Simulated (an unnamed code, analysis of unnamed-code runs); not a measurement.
## The substitutional impurity N_C in C (Fd-3m) at charge 0

How does the lattice of C (Fd-3m) respond to N_C at charge 0, and which states lie at the filling edge? The model is a cell of 128 host atoms with 1 C taken out and 1 N put in.

Main program and level: unnamed code; plane-wave PAW DFT, LDA; relaxation and single points of a defect supercell.

## (1) The starting structure

The cell holds 128 atoms: 127 C and 1 N. Its edges and angles: a = 9.989 Å, b = 9.989 Å, c = 9.989 Å, α = 60.0°, β = 60.0°, γ = 60.0°. It derives from C (space group Fd-3m). Nearest the centre at fractional (0.500, 0.500, 0.500): N85 at 0.00 Å, C86 at 1.53 Å, C78 at 1.53 Å, C84 at 1.53 Å, C54 at 1.53 Å, C117 at 2.50 Å, C93 at 2.50 Å, C87 at 2.50 Å.

The host's dielectric constants go in as inputs: 5.87 for the electrons alone, 5.87 with the ions, from a response run on this crystal (DFPT, PBEsol) at that run's own cell.

The cell's shortest repeat is 10.0 Å.

The total moment is held at 1 μB.

## (2) Geometry, LDA

Each atom starts 0.05 Å or so off its site in a random direction: a symmetric start keeps its symmetry, and would miss off-centre moves and Jahn–Teller distortions. Forces are taken at the zone centre alone. The electron count is odd, so at least one spin is unpaired; this run locks the moment at 1 μB.

Contents of q0_M1.relax_smeared/input.yaml:

```yaml
crystal:
  lattice:
    - [0.0, 1.76586469, 1.76586469]
    - [1.76586469, 0.0, 1.76586469]
    - [1.76586469, 1.76586469, 0.0]
  atoms:
    - { symbol: C, position: [0.0, 0.0, 0.0] }
    - { symbol: C, position: [0.25, 0.25, 0.25] }
  supercell: [4, 4, 4]
  defects: [{ substitution: { at: 84, symbol: "N" } }]
basis:
  ecutwfc: 420
  xc_grid: 2
hamiltonian:
  xc: lda
kpoints:
  mp_grid: { grid: [1, 1, 1] }
magnetization:
  spin_polarized: true
  initial_magnetization: 1
  spin_locking: { lock_magnetization: hard }
scf:
  occupations: { method: fermi_dirac, width: 0.01 }
  max_iter: 100
output:
  forces: true
  charged_corrections: { epsilon: 5.87, static_epsilon: 5.87 }
relax:
  f_tol: 0.01
  max_steps: 80
  random_displacement: { amplitude: 0.05, seed: 8 }
checkpoint:
  write: "../q0_M1.relax_smeared.run"
  compress: false
  write_wavefunctions: true
  write_every: 100000
```

Command:

```
$ dft run input.yaml --threads 4 --pin off --max-ram 7536MiB --backend cpu --events-out ev --progress --plain --runs-dir out
```

Numbers of over 12 decimals in the logs are rounded to 6 here.

What it wrote:

```text
[... repeated set-up lines and file paths are left out, and long positions are rounded to six places ...]
Engine: dft, aarch64-unknown-linux-gnu
Pseudopotentials: kind: paw
Pseudopotential: C, paw, valence charge 4, recommended cutoff 420 eV (normal), C.paw
Pseudopotential: N, paw, valence charge 5, recommended cutoff 420 eV (normal), N.paw
Functional definition: SPW92
  exchange = slater_x
  correlation = pw_c
Crystal: 128 atoms, lattice volume = 704.827 Å³
Basis set: ecut = 420 eV, 13803 PW (Γ), exchange–correlation on 144×144×144 points (8 copies of the dense FFT grid, shifted against one another)
Bands: 385, of which v1, the nominal top of the filled ones, is band 257 counted from 1 (256 counted from 0)
Symmetry: 1 space group operations
k-points: 1
Non-local potential: C, projectors of the file, l = 0: 2, l = 1: 2, l = 2: 1
Non-local potential: N, projectors of the file, l = 0: 2, l = 1: 2, l = 2: 1
PAW form: soft (Blöchl's): semilocal exchange-correlation on the pseudo side does not see the compensation charge
PAW frozen core: C, regenerated for the run's functional, and the local potential with it (the file was generated under x = pbe(κ = 0.804, μ = 0.219515), c = pbe(β = 0.066725))
PAW frozen core: N, regenerated for the run's functional, and the local potential with it (the file was generated under x = pbe(κ = 0.804, μ = 0.219515), c = pbe(β = 0.066725))
PAW one-centre angular grid: C, 110 points (default); XC on 64 Gauss nodes
PAW one-centre angular grid: N, 110 points (default); XC on 64 Gauss nodes
Initial density: superposition of atomic densities (chi_scale 0.1, normalization cell, long waves kept (reshape's long-wave potential 0.20 eV rms))
Starting moments: Σ|m| = 1 μB on 128 of 128 sites
Initial wavefunctions: pseudopotential atomic-orbital guess
Functional: x = slater, c = lda
SCF iter   1: F=—  HF=-31260.850712 eV  |F-HF|=—  |Δ(HF+E_count)|=         —  Δρ=7.69e-2 (↑7.66e-2 ↓7.69e-2)  dr2=1.27e2  dr2_m=6.20e-3  M=1.000 μB ∫|m|=1.001 μB  β_m=0.30  ethr=3.10e-3  ⟨swp⟩=5.0  Hψ=3068  notcnv=0  defer=106
preconditioner: auto → Resta (q_TF=auto, 2.588 Å⁻¹)  ε∞=4.3  [insulator: Δε(μ)=0.086 eV  Ē_g=17.454 eV  σ=0.010 eV  W_gap=0.97  n_scr=180 (ndim 8)  ℏωp=31.7 eV  f_vac=0.000  D(μ)=2.63/eV (n_scr^D=8)  ε∞_Penn≈4.3]
spin=Collinear: Resta preconditioning applied to the charge; magnetization (m = ρ↑ − ρ↓) channel mixes plain (no charge-response kernel on spin).
SCF iter   2: F=—  HF=-31239.106599 eV  |F-HF|=—  |Δ(HF+E_count)|=    2.17e1  Δρ=5.53e-2 (↑5.50e-2 ↓5.53e-2)  dr2=6.49e1  dr2_m=7.60e-3  M=1.000 μB ∫|m|=1.005 μB  β_m=0.65  ethr=3.10e-3  ⟨swp⟩=3.0  Hψ=1416  notcnv=0  defer=240
SCF iter   3: F=—  HF=-31213.956567 eV  |F-HF|=—  |Δ(HF+E_count)|=    2.52e1  Δρ=5.61e-3 (↑5.45e-3 ↓5.61e-3)  dr2=5.85e-1  dr2_m=6.67e-3  M=1.000 μB ∫|m|=1.058 μB  β_m=0.65  ethr=3.10e-3  ⟨swp⟩=4.0  Hψ=1083  notcnv=0  defer=240
SCF iter   4: F=—  HF=-31213.902300 eV  |F-HF|=—  |Δ(HF+E_count)|=   5.43e-2  Δρ=2.52e-3 (↑2.52e-3 ↓2.21e-3)  dr2=7.35e-2  dr2_m=1.99e-3  M=1.000 μB ∫|m|=1.055 μB  β_m=0.76  ethr=1.14e-4  ⟨swp⟩=3.0  Hψ=1429  notcnv=0  defer=240
SCF iter   5: F=—  HF=-31213.921089 eV  |F-HF|=—  |Δ(HF+E_count)|=   1.88e-2  Δρ=6.38e-4 (↑6.25e-4 ↓6.38e-4)  dr2=6.90e-3  dr2_m=2.33e-5  M=1.000 μB ∫|m|=1.049 μB  β_m=0.76  ethr=1.43e-5  ⟨swp⟩=4.0  Hψ=1082  notcnv=0  defer=240
SCF iter   6: F=—  HF=-31213.921371 eV  |F-HF|=—  |Δ(HF+E_count)|=   2.82e-4  Δρ=1.22e-4 (↑1.22e-4 ↓1.06e-4)  dr2=2.36e-4  dr2_m=6.61e-6  M=1.000 μB ∫|m|=1.050 μB  β_m=0.78  ethr=1.35e-6  ⟨swp⟩=2.0  Hψ=1048  notcnv=0  defer=240
SCF iter   7: F=—  HF=-31213.921336 eV  |F-HF|=—  |Δ(HF+E_count)|=   3.48e-5  Δρ=3.29e-5 (↑3.29e-5 ↓2.56e-5)  dr2=1.15e-5  dr2_m=7.32e-7  M=1.000 μB ∫|m|=1.050 μB  β_m=0.82  ethr=4.60e-8  ⟨swp⟩=2.0  Hψ=1059  notcnv=0  defer=240
SCF iter   8: F=—  HF=-31213.921339 eV  |F-HF|=—  |Δ(HF+E_count)|=   2.53e-6  Δρ=7.99e-6 (↑7.99e-6 ↓6.92e-6)  dr2=1.00e-6  dr2_m=4.22e-8  M=1.000 μB ∫|m|=1.051 μB  β_m=0.78  ethr=4.87e-10  ⟨swp⟩=3.5  Hψ=1805  notcnv=0
SCF iter   9: F=-31213.921339 eV  HF=-31213.921339 eV  |F-HF|=7.67e-9  |Δ(HF+E_count)|=   8.57e-8  Δρ=1.31e-6 (↑1.31e-6 ↓1.29e-6)  dr2=2.51e-8  dr2_m=1.37e-9  M=1.000 μB ∫|m|=1.051 μB  ethr=1.96e-10  ⟨swp⟩=3.0  Hψ=1357  notcnv=0
SCF 1 converged in 9 iterations: F = -31213.921339 eV  dr2 = 2.51e-8
  greatest PAW one-centre occupation: 0.832 electrons in one spin orbital (limit 2), on the N atom at site 84 (counted from 0), in its partial waves of l = 0
relax step   1: F+E_penalty+E_count = -31213.92133878 eV  Δ(F+E_penalty+E_count) = +0.000e0 eV  max|allowed force component| = 3.622e0 eV/Å  Δτ_max = 0.0000 Å  (9 SCF iters, dr2 threshold 2.50e-6 eV, accepted)
[... the SCF cycles and remarks between the steps are left out from here to the last step ...]
relax step   2: F+E_penalty+E_count = -31219.97469177 eV  Δ(F+E_penalty+E_count) = -6.053e0 eV  max|allowed force component| = 2.176e0 eV/Å  Δτ_max = 0.0545 Å  (5 SCF iters, dr2 threshold 1.00e-4 eV, accepted)
relax step   3: F+E_penalty+E_count = -31221.68994128 eV  Δ(F+E_penalty+E_count) = -1.715e0 eV  max|allowed force component| = 1.683e0 eV/Å  Δτ_max = 0.2000 Å  (6 SCF iters, dr2 threshold 1.00e-4 eV, accepted)
relax step   4: F+E_penalty+E_count = -31221.87898295 eV  Δ(F+E_penalty+E_count) = -1.890e-1 eV  max|allowed force component| = 1.323e0 eV/Å  Δτ_max = 0.0875 Å  (6 SCF iters, dr2 threshold 1.00e-4 eV, accepted)
relax step   5: F+E_penalty+E_count = -31222.00620054 eV  Δ(F+E_penalty+E_count) = -1.272e-1 eV  max|allowed force component| = 2.732e-1 eV/Å  Δτ_max = 0.0430 Å  (5 SCF iters, dr2 threshold 1.00e-4 eV, accepted)
relax step   6: F+E_penalty+E_count = -31222.01024221 eV  Δ(F+E_penalty+E_count) = -4.042e-3 eV  max|allowed force component| = 5.353e-2 eV/Å  Δτ_max = 0.0078 Å  (4 SCF iters, dr2 threshold 4.66e-6 eV, accepted)
relax step   7: F+E_penalty+E_count = -31222.01059939 eV  Δ(F+E_penalty+E_count) = -3.572e-4 eV  max|allowed force component| = 5.138e-3 eV/Å  Δτ_max = 0.0015 Å  (4 SCF iters, dr2 threshold 1.79e-7 eV, accepted)
iter 1 solved again at ethr=1.57e-11 eV; its pass at ethr=3.10e-3 eV (dr2=8.05e-8 eV) is discarded
SCF iter   1: F=—  HF=-31222.010599 eV  |F-HF|=—  |Δ(HF+E_count)|=         —  Δρ=1.99e-6 (↑1.99e-6 ↓1.94e-6)  dr2=8.04e-8  dr2_m=1.28e-9  M=1.000 μB ∫|m|=1.094 μB  β_m=0.30  ethr=1.57e-11  ⟨swp⟩=1.0  Hψ=2138  notcnv=0  defer=239
SCF iter   2: F=-31222.010599 eV  HF=-31222.010599 eV  |F-HF|=2.02e-8  |Δ(HF+E_count)|=   8.44e-9  Δρ=1.45e-6 (↑1.45e-6 ↓1.43e-6)  dr2=4.17e-8  dr2_m=7.55e-10  M=1.000 μB ∫|m|=1.094 μB  ethr=1.57e-11  ⟨swp⟩=2.5  Hψ=1292  notcnv=0
SCF 8 converged in 2 iterations: F = -31222.010599 eV  dr2 = 4.17e-8
relax step   8: F+E_penalty+E_count = -31222.01059941 eV  Δ(F+E_penalty+E_count) = -1.379e-8 eV  max|allowed force component| = 5.172e-3 eV/Å  Δτ_max = 0.0000 Å  (2 SCF iters, accepted)
NSCF: frozen V_eff on 1 k-points
the band table was solved once a step of the walk had ended and its energy, with any forces and stress, was formed, with the checks that follow a solve (3666 applications of the Hamiltonian). They found nothing against the state; [...]
SCF converged after 2 iterations
Magnetization: 1.0000 μB (257.0000 up, 256.0000 down)
Absolute magnetization: 1.0944 μB (∫|ρ↑−ρ↓|, with the PAW one-centre terms)
Spin contamination: 0.0016 ħ² per cell (⟨S²⟩ above its minimum at these occupations)
Per-site moments (μB) at R_I (Å): [(0.00014421, 0.630672), (0.000591471, 0.630673), (3.205306045076027e-5, 0.630070), [... 125 left out ...]
Free energy (F): -31222.010599 eV
Harris-Foulkes:  -31222.010599 eV  (|F-HF|=2.02e-8)
Internal energy: -31222.010599 eV  (E = F + TS)
E sigma→0 (E₀):  -31222.010599 eV
Fermi energy:    16.401366 (↑ 16.988146, ↓ 15.226935) eV
--- Per-component energies (eV) ---
  E_band       = 2324.019091
  E_kinetic    = 12019.517826
  E_local      = -7968.598727  (includes V_loc(G=0)·N_el)
  E_nonlocal   = 3584.774095
  E_hartree    = 1723.364780
  E_xc         = -6230.222944
  E_vxc        = -7759.004218  (∫ρ·V_xc dr)
  E_paw        = -11790.694538  (= ΣΔE_a)
  E_vpaw       = -999.400102  (= ΣTr[D̂ρ^β])
  E_aug_tail   = 0.001213  (compensation charges beyond the density's cutoff)
  E_ewald      = -22568.212077
  E_core_change = 8.059772  (= ΣΔE_core)
  E_smearing   = -0.000000  (= −TS)
  E_closure    = 0.000000  (closes the sum)
  Σ components = -31222.010599   (vs F -31222.010599, Δ=0.00e0)
--- Forces (eV/Å), atoms counted from 1 ---
  atom   1  C      0.00003633     0.00003155    -0.00004442
  atom   2  C      0.00001426     0.00035653    -0.00010423
  [... 50 atoms left out ...]
  atom  53  C     -0.00068105     0.00115050     0.00082931
  atom  54  C     -0.00263303     0.00234299     0.00111457
  atom  55  C     -0.00158731     0.00085627     0.00068253
  [... 5 atoms left out ...]
  atom  61  C      0.00386441    -0.00416034    -0.00197291
  [... 16 atoms left out ...]
  atom  78  C      0.00460726    -0.00405830     0.00234560
  atom  79  C     -0.00056097     0.00092468    -0.00110036
  [... 4 atoms left out ...]
  atom  84  C      0.00282643     0.00257139    -0.00157869
  atom  85  N     -0.00411339     0.00451352    -0.00517221
  atom  86  C     -0.00270555    -0.00242922    -0.00143864
  atom  87  C     -0.00129963     0.00022199    -0.00088036
  [... 41 atoms left out ...]
  max |Σ_I F_I| component: 2.79e-5 eV/Å
--- Band table (eV) ---
  k-point 0 ↑: bands = ["-8.2935", "-7.3471", "-6.3965", "-6.3964", [... 377 left out ...] "25.1196", "25.1196", "25.1394", "25.1394"]
  k-point 0 ↓: bands = ["-8.2583", "-7.2725", "-6.3921", "-6.3920", [... 377 left out ...] "25.1289", "25.1289", "25.1446", "25.1446"]
--- Relaxed structure (8 steps of the walk, 8 accepted, 0 SCFs on fresh bases) ---
  F+E_penalty+E_count = -31222.01059941 eV   max|allowed force component| = 5.172e-3 eV/Å
  atoms:
    - { symbol: C, position: [0.000510, -0.000237, -0.000598] }
    - { symbol: C, position: [0.063012, 0.062212, 0.061904] }
    [... 50 atoms left out ...]
    - { symbol: C, position: [0.252932, 0.499583, 0.498669] }
    - { symbol: C, position: [0.313779, 0.567632, 0.558834] }
    - { symbol: C, position: [0.252931, 0.499584, 0.747896] }
    [... 5 atoms left out ...]
    - { symbol: C, position: [0.248661, 0.752741, 0.498838] }
    [... 16 atoms left out ...]
    - { symbol: C, position: [0.572654, 0.283345, 0.571538] }
    - { symbol: C, position: [0.502298, 0.245495, 0.750096] }
    [... 4 atoms left out ...]
    - { symbol: C, position: [0.559941, 0.567633, 0.312664] }
    - { symbol: N, position: [0.491791, 0.525929, 0.490678] }
    - { symbol: C, position: [0.559940, 0.567633, 0.558839] }
    - { symbol: C, position: [0.499774, 0.499585, 0.747894] }
    [... 41 atoms left out ...]
```

Wall time 75 s (4 threads of Arm Neoverse V2, shared host); peak memory 1.8 GiB.

The steps of the relaxation:

| step | energy less that of the first step (eV) | largest force component (eV/Å) |
| --- | --- | --- |
| 1 | 0.0000 | 3.6225 |
| 2 | -6.0534 | 2.1760 |
| 3 | -7.7686 | 1.6830 |
| 4 | -7.9576 | 1.3231 |
| 5 | -8.0849 | 0.2732 |
| 6 | -8.0889 | 0.0535 |
| 7 | -8.0893 | 0.0051 |
| 8 | -8.0893 | 0.0052 |

The atoms that moved most (Å, from the sites as typed, ahead of the random displacement, the mean shift of all atoms taken out):

| atom | dx | dy | dz | length |
| --- | --- | --- | --- | --- |
| C78 | -0.136 | 0.136 | -0.136 | 0.235 |
| N85 | 0.124 | -0.124 | 0.124 | 0.214 |
| C54 | 0.017 | -0.017 | 0.044 | 0.050 |
| C86 | 0.017 | -0.044 | 0.017 | 0.050 |
| C84 | 0.044 | -0.017 | 0.017 | 0.050 |
| C79 | -0.025 | 0.017 | -0.017 | 0.035 |
| C77 | -0.017 | 0.025 | -0.017 | 0.035 |
| C109 | -0.017 | 0.017 | -0.025 | 0.035 |

The largest force component ends at 0.0052 eV/Å, within the tolerance of 0.01 eV/Å. The energy fell by 8.09 eV, counted from the randomly displaced start.

Neighbours of N85 at the end:

| atom | distance (Å) |
| --- | --- |
| C54 | 1.460 |
| C86 | 1.460 |
| C84 | 1.460 |
| C78 | 1.979 |
| C61 | 2.350 |
| C93 | 2.350 |
| C91 | 2.350 |
| C115 | 2.487 |
| C117 | 2.487 |
| C83 | 2.487 |
| C87 | 2.487 |
| C53 | 2.487 |
| C55 | 2.487 |

(Continued in part 2 of 2.)

[Logs are printed without paths, hosts, clocks, repeated set-up lines and the standing remarks that a program may print on its own settings, such as how far it seeks lower states.]

[Hosts, paths, dates, database ids (printed as entryN), source tags and the programs' standing remarks are cut or masked in the printed files.]

[A defect's name tells the site on which it was built; relaxed atoms can leave that site.]

[For some hosts the program warned that the k-mesh of the response run may be too coarse for force constants and the static dielectric constant; such warnings are not shown here.]
